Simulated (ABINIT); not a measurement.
SiO2 (Stishovite), treated twice.

```cif
data_structure
_symmetry_space_group_name_H-M 'P 1'
_symmetry_Int_Tables_number 1
_cell_length_a 4.1773
_cell_length_b 4.1773
_cell_length_c 2.6652
_cell_angle_alpha 90.000
_cell_angle_beta 90.000
_cell_angle_gamma 90.000
_cell_volume 46.51
loop_
_atom_site_label
_atom_site_type_symbol
_atom_site_fract_x
_atom_site_fract_y
_atom_site_fract_z
_atom_site_occupancy
Si1 Si 0.00000 0.00000 0.00000 1
Si2 Si 0.50000 0.50000 0.50000 1
O3 O 0.30590 0.30590 0.00000 1
O4 O 0.19410 0.80590 0.50000 1
O5 O 0.69410 0.69410 0.00000 1
O6 O 0.80590 0.19410 0.50000 1
```

The cell and positions come from the Crystallography Open Database and are kept as given unless a step says otherwise.

The first (ABINIT, G0W0 on LDA, norm-conserving files, 4×4×4 mesh, 156 bands, screening to 179.6 eV, Godby-Needs plasmon pole) moved the gap on the mesh from 5.66 eV to 8.19 eV.

Q: What gap does the second give (ABINIT, evGW on LDA, norm-conserving files, 4×4×4 mesh, 156 bands, screening to 179.6 eV, Godby-Needs plasmon pole, carried to self-consistency)?

9.08 eV, that is +0.89 eV from the first. Updating W too weakens the screening and widens the gap further.

The 4×4×4 mesh is coarse for this cell, which bears on the long-range parts of exchange and screening.

In the updated screening the q = 0 part is built from Kohn-Sham bands under a rigid shift, the other q from the quasiparticle levels.

Measured cost of this study's runs, whether or not they are used above (ABINIT, LDA, SiO2, 6 atoms, cutoff 36 Ha), all on 4 MPI ranks of Arm Neoverse V1, shared host:

| run | k-mesh | bands | screening cutoff | frequencies | runs | wall time |
| --- | --- | --- | --- | --- | --- | --- |
| SCF | 6×6×8 | – | – | – | 1 | 36 s |
| states at fixed density | 4×4×4 | 164 | – | – | 1 | 2.3 min |
| screening | 4×4×4 | 156 | 6.6 Ha | plasmon pole | 1 | 2.7 min |
| G0W0 self-energy | 4×4×4 | 156 | 6.6 Ha | plasmon pole | 1 | 72 s |
| screening, one cycle | 4×4×4 | 156 | 6.6 Ha | plasmon pole | 6 | 30 s to 2.3 min each |
| evGW self-energy, one cycle | 4×4×4 | 156 | 6.6 Ha | plasmon pole | 3 | 22 min each |

Each time is that of one step. Some steps read the files of earlier runs, which need not all be listed here.

[Paths, hosts, dates, memory and timing lines, banners, echoed tables and standing remarks are left out of the program output.]

[Logs are printed without paths, hosts, clocks, repeated set-up lines and the standing remarks that a program may print on its own settings, such as how far it seeks lower states.]

[Runs of the session that timed out or met a known fault of the program may be left out.]

[Hosts, paths, dates, database ids (printed as entryN), source tags and the programs' standing remarks are cut or masked in the printed files.]

[G0W0 gaps are taken among the corrected bands and points alone; a level outside them can change the order at an edge.]

[Where the unnamed code stands beside ABINIT at settings called matched, ABINIT's density can come from a denser mesh and the files from another edition; pairs whose starting gaps differed by over 0.03 eV were left out, so agreement reads better than it is.]
